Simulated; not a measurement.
## Au_Li in LiF (Fm-3m), charge −1

How does the lattice of LiF (Fm-3m) respond to Au_Li at charge −1, and which states lie at the filling edge? The model is a cell of 54 host atoms with 1 Li taken out and 1 Au put in.

Calculated with an electronic-structure code; plane-wave PAW DFT, PBEsol; relaxation and single points of a defect supercell at fixed charge in a uniform background.

## Step 1: Set-up

The cell holds 54 atoms: 26 Li, 27 F and 1 Au. Its edges and angles: a = 8.499 Å, b = 8.499 Å, c = 8.499 Å, α = 60.0°, β = 60.0°, γ = 60.0°. It derives from LiF (space group Fm-3m). Nearest the centre at fractional (0.667, 0.667, 0.333): Au51 at 0.00 Å, F28 at 2.00 Å, F34 at 2.00 Å, F32 at 2.00 Å, F44 at 2.00 Å, F46 at 2.00 Å, F50 at 2.00 Å, Li13 at 2.83 Å. The cell carries charge −1.

Coordinates:

```xyz
54
Lattice="0.0000 6.0099 6.0099 6.0099 0.0000 6.0099 6.0099 6.0099 0.0000" Properties=species:S:1:pos:R:3 pbc="T T T"
Li    0.0000    0.0000    0.0000
F     2.0033    2.0033    2.0033
Li    2.0033    2.0033    0.0000
F     4.0066    4.0066    2.0033
Li    4.0066    4.0066    0.0000
F     6.0099    6.0099    2.0033
Li    2.0033    0.0000    2.0033
F     4.0066    2.0033    4.0066
Li    4.0066    2.0033    2.0033
F     6.0099    4.0066    4.0066
Li    6.0099    4.0066    2.0033
F     8.0132    6.0099    4.0066
Li    4.0066    0.0000    4.0066
F     6.0099    2.0033    6.0099
Li    6.0099    2.0033    4.0066
F     8.0132    4.0066    6.0099
Li    8.0132    4.0066    4.0066
F    10.0165    6.0099    6.0099
Li    0.0000    2.0033    2.0033
F     2.0033    4.0066    4.0066
Li    2.0033    4.0066    2.0033
F     4.0066    6.0099    4.0066
Li    4.0066    6.0099    2.0033
F     6.0099    8.0132    4.0066
Li    2.0033    2.0033    4.0066
F     4.0066    4.0066    6.0099
Li    4.0066    4.0066    4.0066
F     6.0099    6.0099    6.0099
Li    6.0099    6.0099    4.0066
F     8.0132    8.0132    6.0099
Li    4.0066    2.0033    6.0099
F     6.0099    4.0066    8.0132
Li    6.0099    4.0066    6.0099
F     8.0132    6.0099    8.0132
Li    8.0132    6.0099    6.0099
F    10.0165    8.0132    8.0132
Li    0.0000    4.0066    4.0066
F     2.0033    6.0099    6.0099
Li    2.0033    6.0099    4.0066
F     4.0066    8.0132    6.0099
Li    4.0066    8.0132    4.0066
F     6.0099   10.0165    6.0099
Li    2.0033    4.0066    6.0099
F     4.0066    6.0099    8.0132
Li    4.0066    6.0099    6.0099
F     6.0099    8.0132    8.0132
Li    6.0099    8.0132    6.0099
F     8.0132   10.0165    8.0132
Li    4.0066    4.0066    8.0132
F     6.0099    6.0099   10.0165
Au    6.0099    6.0099    8.0132
F     8.0132    8.0132   10.0165
Li    8.0132    8.0132    8.0132
F    10.0165   10.0165   10.0165
```

Screening for the image-charge correction: ε∞ = 2.09, ε0 = 9.46, from a response run on this crystal (DFPT, PBEsol) at that run's own cell.

The cell's shortest repeat is 8.5 Å.

The run is spin-polarised, with the moment locked to 1 μB.

## Step 2: Relaxing the atoms, PBEsol

Each atom starts 0.05 Å or so off its site in a random direction: a symmetric start keeps its symmetry, and would miss off-centre moves and Jahn–Teller distortions. Forces are taken at one point at (¼, ¼, ¼). The cell holds 1 electron more than the neutral one, with a uniform background that keeps it neutral on the whole. The electron count is odd, so at least one spin is unpaired; this run locks the moment at 1 μB.

qm1_M1.relax/input.yaml reads:

```yaml
crystal:
  lattice:
    - [0.0, 2.00329385, 2.00329385]
    - [2.00329385, 0.0, 2.00329385]
    - [2.00329385, 2.00329385, 0.0]
  atoms:
    - { symbol: Li, position: [0.0, 0.0, 0.0] }
    - { symbol: F, position: [0.5, 0.5, 0.5] }
  supercell: [3, 3, 3]
  defects: [{ substitution: { at: 50, symbol: Au } }]
total_charge: -1
basis:
  ecutwfc: 420
  xc_grid: 2
hamiltonian:
  xc: pbesol
  pseudopotentials: { kind: paw, paw: { folder: soft_1 }, xc_functional: pbe }
kpoints:
  mp_grid: { grid: [1, 1, 1], shift: [0.25, 0.25, 0.25] }
magnetization:
  spin_polarized: true
  initial_magnetization: 1
  spin_locking: { lock_magnetization: hard }
scf:
  occupations: { method: fixed }
  max_iter: 60
output:
  forces: true
  charged_corrections: { epsilon: 2.09, static_epsilon: 9.46 }
relax:
  f_tol: 0.02
  max_steps: 80
  random_displacement: { amplitude: 0.05, seed: 8040 }
checkpoint:
  write: "../qm1_M1.relax.run"
  compress: false
  write_wavefunctions: true
  write_every: 100000
```

On the command line:

```sh
$ dft run input.yaml --threads 4 --pin off --max-ram 7536MiB --backend cpu --events-out ev --progress --plain --runs-dir out
```

Numbers of over 12 decimals in the logs are rounded to 6 here.

The log of the run:

```text
[... repeated set-up lines and file paths are left out, and long positions are rounded to six places ...]
Engine: dft, aarch64-unknown-linux-gnu
Pseudopotentials: kind: paw
Pseudopotential: Li, paw, valence charge 3, recommended cutoff 420 eV (normal), soft_1/Li.paw
Pseudopotential: F, paw, valence charge 7, recommended cutoff 420 eV (normal), soft_1/F.paw
Pseudopotential: Au, paw, valence charge 19, recommended cutoff 420 eV (normal), soft_1/Au.paw
Functional definition: PBEsol
  exchange = pbesol_x
  correlation = pbesol_c
Crystal: 54 atoms, lattice volume = 434.138 Å³
Basis set: ecut = 420 eV, 8441 PW (Γ), exchange–correlation on 120×120×120 points (8 copies of the dense FFT grid, shifted against one another)
Bands: 198, of which v1, the nominal top of the filled ones, is band 144 counted from 1 (143 counted from 0)
Symmetry: 1 space group operations
k-points: 1
Non-local potential: Li, projectors of the file, l = 0: 3, l = 1: 2, l = 2: 1
Non-local potential: F, projectors of the file, l = 0: 2, l = 1: 2, l = 2: 1
Non-local potential: Au, projectors of the file, l = 0: 3, l = 1: 2, l = 2: 2, l = 3: 1
PAW form: soft (Blöchl's): semilocal exchange-correlation on the pseudo side does not see the compensation charge
PAW frozen core: F, regenerated for the run's functional, and the local potential with it (the file was generated under x = pbe(κ = 0.804, μ = 0.219515), c = pbe(β = 0.066725))
PAW frozen core: Au, regenerated for the run's functional, and the local potential with it (the file was generated under x = pbe(κ = 0.804, μ = 0.219515), c = pbe(β = 0.066725))
PAW one-centre angular grid: Li, 110 points (default); XC on 64 Gauss nodes
PAW one-centre angular grid: F, 110 points (default); XC on 64 Gauss nodes
PAW one-centre angular grid: Au, 590 points (default); XC on 64 Gauss nodes
Initial density: superposition of atomic densities (chi_scale 0.1, normalization cell, long waves kept (reshape's long-wave potential 0.52 eV rms))
Starting moments: Σ|m| = 1 μB on 54 of 54 sites
Initial wavefunctions: pseudopotential atomic-orbital guess
Functional: x = pbesol(κ = 0.804, μ = 0.123457), c = pbesol(β = 0.046)
SCF iter   1: F=—  HF=-39966.022418 eV  |F-HF|=—  |Δ(HF+E_count)|=         —  Δρ=4.60e-2 (↑4.52e-2 ↓4.60e-2)  dr2=3.33e1  dr2_m=9.36e-2  M=1.000 μB ∫|m|=1.009 μB  β_m=0.30  ethr=3.10e-3  ⟨swp⟩=5.0  Hψ=1188  notcnv=0  defer=94
preconditioner: auto → Resta (q_TF=auto, 2.546 Å⁻¹)  ε∞=3.4  [insulator: Δε(μ)=2.147 eV  Ē_g=15.091 eV  n_scr=112 (ndim 8)  ℏωp=23.4 eV  f_vac=0.000  ε∞_Penn≈3.4]
spin=Collinear: Resta preconditioning applied to the charge; magnetization (m = ρ↑ − ρ↓) channel mixes plain (no charge-response kernel on spin).
SCF iter   2: F=—  HF=-39959.966936 eV  |F-HF|=—  |Δ(HF+E_count)|=    6.06e0  Δρ=2.57e-2 (↑2.44e-2 ↓2.57e-2)  dr2=1.05e1  dr2_m=3.17e-2  M=1.000 μB ∫|m|=1.010 μB  β_m=0.46  ethr=3.10e-3  ⟨swp⟩=2.5  Hψ=714  notcnv=0  defer=96
SCF iter   3: F=—  HF=-39959.014597 eV  |F-HF|=—  |Δ(HF+E_count)|=   9.52e-1  Δρ=9.05e-3 (↑8.24e-3 ↓9.05e-3)  dr2=8.27e-1  dr2_m=3.10e-3  M=1.000 μB ∫|m|=1.027 μB  β_m=0.60  ethr=3.10e-3  ⟨swp⟩=2.0  Hψ=714  notcnv=0  defer=94
SCF iter   4: F=—  HF=-39959.134475 eV  |F-HF|=—  |Δ(HF+E_count)|=   1.20e-1  Δρ=3.45e-3 (↑3.04e-3 ↓3.45e-3)  dr2=1.49e-1  dr2_m=3.85e-4  M=1.000 μB ∫|m|=1.039 μB  β_m=0.64  ethr=2.88e-4  ⟨swp⟩=2.0  Hψ=703  notcnv=0  defer=105
SCF iter   5: F=—  HF=-39959.136983 eV  |F-HF|=—  |Δ(HF+E_count)|=   2.51e-3  Δρ=7.13e-4 (↑7.13e-4 ↓7.00e-4)  dr2=5.76e-3  dr2_m=7.86e-5  M=1.000 μB ∫|m|=1.047 μB  β_m=0.79  ethr=5.19e-5  ⟨swp⟩=3.0  Hψ=703  notcnv=0  defer=105
SCF iter   6: F=—  HF=-39959.142092 eV  |F-HF|=—  |Δ(HF+E_count)|=   5.11e-3  Δρ=5.24e-4 (↑4.88e-4 ↓5.24e-4)  dr2=2.49e-3  dr2_m=1.11e-5  M=1.000 μB ∫|m|=1.048 μB  β_m=0.69  ethr=2.01e-6  ⟨swp⟩=2.0  Hψ=595  notcnv=0  defer=105
SCF iter   7: F=—  HF=-39959.141821 eV  |F-HF|=—  |Δ(HF+E_count)|=   2.70e-4  Δρ=9.48e-5 (↑9.47e-5 ↓9.48e-5)  dr2=1.36e-4  dr2_m=8.82e-7  M=1.000 μB ∫|m|=1.048 μB  β_m=0.77  ethr=8.66e-7  ⟨swp⟩=2.0  Hψ=535  notcnv=0  defer=105
SCF iter   8: F=—  HF=-39959.141832 eV  |F-HF|=—  |Δ(HF+E_count)|=   1.06e-5  Δρ=1.94e-5 (↑1.94e-5 ↓1.92e-5)  dr2=6.73e-6  dr2_m=4.89e-8  M=1.000 μB ∫|m|=1.048 μB  β_m=0.88  ethr=3.48e-9  ⟨swp⟩=2.0  Hψ=1168  notcnv=0
SCF iter   9: F=-39959.141833 eV  HF=-39959.141834 eV  |F-HF|=1.20e-6  |Δ(HF+E_count)|=   2.41e-6  Δρ=1.25e-5 (↑1.25e-5 ↓1.24e-5)  dr2=1.60e-6  dr2_m=5.82e-10  M=1.000 μB ∫|m|=1.048 μB  ethr=2.34e-9  ⟨swp⟩=3.0  Hψ=978  notcnv=0
SCF 1 converged in 9 iterations: F = -39959.141833 eV  dr2 = 1.60e-6
  greatest PAW one-centre occupation: 1.001 electrons in one spin orbital (limit 2), on the Au atom at site 50 (counted from 0), in its partial waves of l = 1
relax step   1: F+E_penalty+E_count = -39959.14183302 eV  Δ(F+E_penalty+E_count) = +0.000e0 eV  max|allowed force component| = 8.288e0 eV/Å  Δτ_max = 0.0000 Å  (9 SCF iters, dr2 threshold 1.00e-5 eV, accepted)
[... the SCF cycles and remarks between the steps are left out from here to the last step ...]
relax step   2: F+E_penalty+E_count = -39964.95419703 eV  Δ(F+E_penalty+E_count) = -5.812e0 eV  max|allowed force component| = 3.833e0 eV/Å  Δτ_max = 0.1959 Å  (6 SCF iters, dr2 threshold 1.00e-4 eV, accepted)
relax step   3: F+E_penalty+E_count = -39967.00798381 eV  Δ(F+E_penalty+E_count) = -2.054e0 eV  max|allowed force component| = 3.568e-1 eV/Å  Δτ_max = 0.2000 Å  (6 SCF iters, dr2 threshold 1.00e-4 eV, accepted)
relax step   4: F+E_penalty+E_count = -39967.07648696 eV  Δ(F+E_penalty+E_count) = -6.850e-2 eV  max|allowed force component| = 3.427e-2 eV/Å  Δτ_max = 0.0482 Å  (6 SCF iters, dr2 threshold 7.95e-6 eV, accepted)
relax step   5: F+E_penalty+E_count = -39967.07589866 eV  Δ(F+E_penalty+E_count) = +5.883e-4 eV  max|allowed force component| = 2.471e-2 eV/Å  Δτ_max = 0.0149 Å  (7 SCF iters, rejected (line search))
SCF iter   1: F=—  HF=-39967.076336 eV  |F-HF|=—  |Δ(HF+E_count)|=         —  Δρ=3.86e-4 (↑3.86e-4 ↓3.86e-4)  dr2=9.05e-4  dr2_m=3.95e-5  M=1.000 μB ∫|m|=1.054 μB  β_m=0.30  ethr=3.80e-6  ⟨swp⟩=5.0  Hψ=742  notcnv=0  defer=104
SCF iter   2: F=—  HF=-39967.076470 eV  |F-HF|=—  |Δ(HF+E_count)|=   1.34e-4  Δρ=2.74e-4 (↑2.72e-4 ↓2.74e-4)  dr2=4.62e-4  dr2_m=2.03e-5  M=1.000 μB ∫|m|=1.054 μB  β_m=0.65  ethr=3.15e-7  ⟨swp⟩=1.0  Hψ=412  notcnv=0  defer=103
SCF iter   3: F=—  HF=-39967.076620 eV  |F-HF|=—  |Δ(HF+E_count)|=   1.49e-4  Δρ=3.28e-5 (↑3.10e-5 ↓3.28e-5)  dr2=1.43e-5  dr2_m=8.54e-8  M=1.000 μB ∫|m|=1.054 μB  β_m=0.64  ethr=1.61e-7  ⟨swp⟩=2.0  Hψ=585  notcnv=0  defer=96
SCF iter   4: F=—  HF=-39967.077240 eV  |F-HF|=—  |Δ(HF+E_count)|=   6.21e-4  Δρ=1.22e-5 (↑1.22e-5 ↓1.22e-5)  dr2=1.69e-6  dr2_m=6.34e-9  M=1.000 μB ∫|m|=1.054 μB  β_m=0.68  ethr=5.00e-9  ⟨swp⟩=2.0  Hψ=525  notcnv=0  defer=96
SCF iter   5: F=—  HF=-39967.077240 eV  |F-HF|=—  |Δ(HF+E_count)|=   5.99e-8  Δρ=3.67e-6 (↑3.60e-6 ↓3.67e-6)  dr2=1.96e-7  dr2_m=1.20e-9  M=1.000 μB ∫|m|=1.054 μB  β_m=0.81  ethr=5.89e-10  ⟨swp⟩=2.0  Hψ=527  notcnv=0  defer=96
SCF iter   6: F=-39967.077240 eV  HF=-39967.077240 eV  |F-HF|=2.98e-8  |Δ(HF+E_count)|=   6.82e-8  Δρ=2.07e-6 (↑1.85e-6 ↓2.07e-6)  dr2=4.42e-8  dr2_m=2.82e-10  M=1.000 μB ∫|m|=1.054 μB  ethr=3.48e-11  ⟨swp⟩=3.0  Hψ=978  notcnv=0
SCF 6 converged in 6 iterations: F = -39967.077240 eV  dr2 = 4.42e-8
relax step   6: F+E_penalty+E_count = -39967.07724044 eV  Δ(F+E_penalty+E_count) = -7.535e-4 eV  max|allowed force component| = 7.781e-3 eV/Å  Δτ_max = 0.0062 Å  (6 SCF iters, accepted)
NSCF: frozen V_eff on 1 k-points
the band table was solved once a step of the walk had ended and its energy, with any forces and stress, was formed, with the checks that follow a solve (1871 applications of the Hamiltonian). They found nothing against the state; [...]
SCF converged after 6 iterations
Stability checked in part: among states of this total moment the steps that led to this state did not find it unstable. No probe was made; neither looks for a lower state of another moment (fixed_total_moment; see scf.lower_state_search)
Magnetization: 1.0000 μB (144.0000 up, 143.0000 down)
Absolute magnetization: 1.0506 μB (∫|ρ↑−ρ↓|, with the PAW one-centre terms)
Spin contamination: 0.0007 ħ² per cell (⟨S²⟩ above its minimum at these occupations)
Per-site moments (μB) at R_I (Å): [(0.00131942, 0.708136), (-3.643344707730468e-5, 0.822464), (0.000158936, 0.822019), [... 51 left out ...]
Free energy (F): -39967.077240 eV
Harris-Foulkes:  -39967.077240 eV  (|F-HF|=2.98e-8)
Internal energy: -39967.077240 eV  (E = F + TS)
E sigma→0 (E₀):  -39967.077240 eV
Fermi energy:    7.206782 (↑ 7.206782, ↓ 5.494221) eV
--- Per-component energies (eV) ---
  E_band       = -3303.298229
  E_kinetic    = 6418.972535
  E_local      = -19762.775093  (includes V_loc(G=0)·N_el)
  E_nonlocal   = 1969.785365
  E_hartree    = 7067.156749
  E_xc         = -2534.246185
  E_vxc        = -3258.765205  (∫ρ·V_xc dr)
  E_paw        = -15539.221349  (= ΣΔE_a)
  E_vpaw       = -2804.866204  (= ΣTr[D̂ρ^β])
  E_aug_tail   = 0.028230  (compensation charges beyond the density's cutoff)
  E_ewald      = -17588.232972
  E_core_change = 1.455479  (= ΣΔE_core)
  E_smearing   = -0.000000  (= −TS)
  E_closure    = -0.000000  (closes the sum)
  E_deformation_potential = -16.393484  (in the stress; not in F)
  Σ components = -39967.077240   (vs F -39967.077240, Δ=0.00e0)
--- Forces (eV/Å), atoms counted from 1 ---
  atom   1  Li     0.00025201    -0.00062502    -0.00027959
  atom   2  F     -0.00020405    -0.00058361    -0.00066660
  [... 25 atoms left out ...]
  atom  28  F      0.00115132     0.00087399     0.00142855
  [... 3 atoms left out ...]
  atom  32  F      0.00183130     0.00163802     0.00157916
  [... 1 atom left out ...]
  atom  34  F      0.00187526     0.00177840     0.00132315
  atom  35  Li     0.00084972     0.00075557    -0.00074590
  [... 8 atoms left out ...]
  atom  44  F     -0.00143176     0.00149820     0.00124471
  [... 1 atom left out ...]
  atom  46  F      0.00100113    -0.00043095     0.00171649
  atom  47  Li     0.00070798     0.00018181     0.00060744
  [... 2 atoms left out ...]
  atom  50  F      0.00126889     0.00194340    -0.00138016
  atom  51  Au    -0.00569806    -0.00778057    -0.00485329
  [... 1 atom left out ...]
  atom  53  Li    -0.00230401    -0.00278154    -0.00079896
  [... 1 atom left out ...]
  max |Σ_I F_I| component: 7.44e-6 eV/Å
--- Charged-cell corrections in eV (Makov–Payne, q = -1.000 e, ε = 9.460) ---
  F (periodic)     = -39967.077240  (uncorrected; the corrections below are reported, never added to it)
  E_corr1          = +0.290309  (monopole, q²α_M/2εL)
  F Makov-Payne    = -39966.786931  (F + E_corr1; no measured alignment; for a localised charge, not one spread in a band: unchecked)
  no potential alignment in this run, which stands beside a crystal: run the host's input off dft write-host-input, and read the two finished runs by dft place-levels (neither reads a slab, a wire or a sheet, whose cell leaves a vacuum)
--- Band table (eV) ---
  k-point 0 ↑: bands = ["-97.1858", "-48.6184", "-48.6176", "-48.6175", [... 190 left out ...] "19.4447", "19.5105", "19.6062", "19.7290"]
  k-point 0 ↓: bands = ["-97.1707", "-48.5892", "-48.5885", "-48.5885", [... 190 left out ...] "19.4926", "19.6414", "19.6900", "19.8384"]
--- Relaxed structure (6 steps of the walk, 5 accepted, 0 SCFs on fresh bases) ---
  F+E_penalty+E_count = -39967.07724044 eV   max|allowed force component| = 7.781e-3 eV/Å
  atoms:
    - { symbol: Li, position: [0.008603, 0.009362, -0.008940] }
    - { symbol: F, position: [0.166662, 0.167662, 0.165668] }
    [... 25 atoms left out ...]
    - { symbol: F, position: [0.468197, 0.469662, 0.528721] }
    [... 3 atoms left out ...]
    - { symbol: F, position: [0.468827, 0.863654, 0.134700] }
    [... 1 atom left out ...]
    - { symbol: F, position: [0.467026, 0.867064, 0.531334] }
    - { symbol: Li, position: [0.334605, 0.667930, 0.664367] }
    [... 8 atoms left out ...]
    - { symbol: F, position: [0.862643, 0.469827, 0.134213] }
    [... 1 atom left out ...]
    - { symbol: F, position: [0.866029, 0.468022, 0.531978] }
    - { symbol: Li, position: [0.666945, 0.335467, 0.664555] }
    [... 2 atoms left out ...]
    - { symbol: F, position: [0.865364, 0.866959, 0.132980] }
    - { symbol: Au, position: [0.668187, 0.667940, 0.334448] }
    [... 1 atom left out ...]
    - { symbol: Li, position: [0.666770, 0.667574, 0.664724] }
    [... 1 atom left out ...]
```

The job ended after 47 s (4 threads of Arm Neoverse V1, shared host; peak memory 1.3 GiB; 3 min of CPU time).

Step by step:

```tsv
step	energy less that of the first step (eV)	largest force component (eV/Å)
1	0.0000	8.2881
2	-5.8124	3.8335
3	-7.8662	0.3568
4	-7.9347	0.0343
5	-7.9341	0.0247
6	-7.9354	0.0078
```

Relaxation step 5 was tried and not accepted.

The atoms that moved most (Å, from the sites as typed, ahead of the random displacement, the mean shift of all atoms taken out):

```tsv
atom	dx	dy	dz	length
F46	-0.002	0.393	-0.001	0.393
F34	0.389	-0.006	-0.001	0.389
F50	-0.002	-0.006	0.389	0.389
F28	-0.011	-0.014	-0.379	0.379
F44	-0.378	-0.015	-0.011	0.378
F32	-0.011	-0.375	-0.011	0.376
Li11	0.002	0.105	0.001	0.105
Li23	0.103	0.002	0.001	0.103
```

The largest force component ends at 0.0078 eV/Å, within the tolerance of 0.02 eV/Å. The energy fell by 7.94 eV, counted from the randomly displaced start.

Neighbours of Au51 at the end:

```tsv
atom	distance (Å)
F46	2.376
F34	2.380
F50	2.381
F28	2.394
F44	2.394
F32	2.399
Li53	2.800
Li15	2.801
Li39	2.805
Li47	2.816
Li9	2.817
Li35	2.820
Li13	2.823
Li21	2.826
Li37	2.827
Li45	2.838
```

(Continued in part 2 of 2.)

[Logs are printed without paths, hosts, clocks, repeated set-up lines and the standing remarks that a program may print on its own settings, such as how far it seeks lower states.]

[Hosts, paths, dates, database ids (printed as entryN), source tags and the programs' standing remarks are cut or masked in the printed files.]

[A defect's name tells the site on which it was built; relaxed atoms can leave that site.]

[For some hosts the program warned that the k-mesh of the response run may be too coarse for force constants and the static dielectric constant; such warnings are not shown here.]
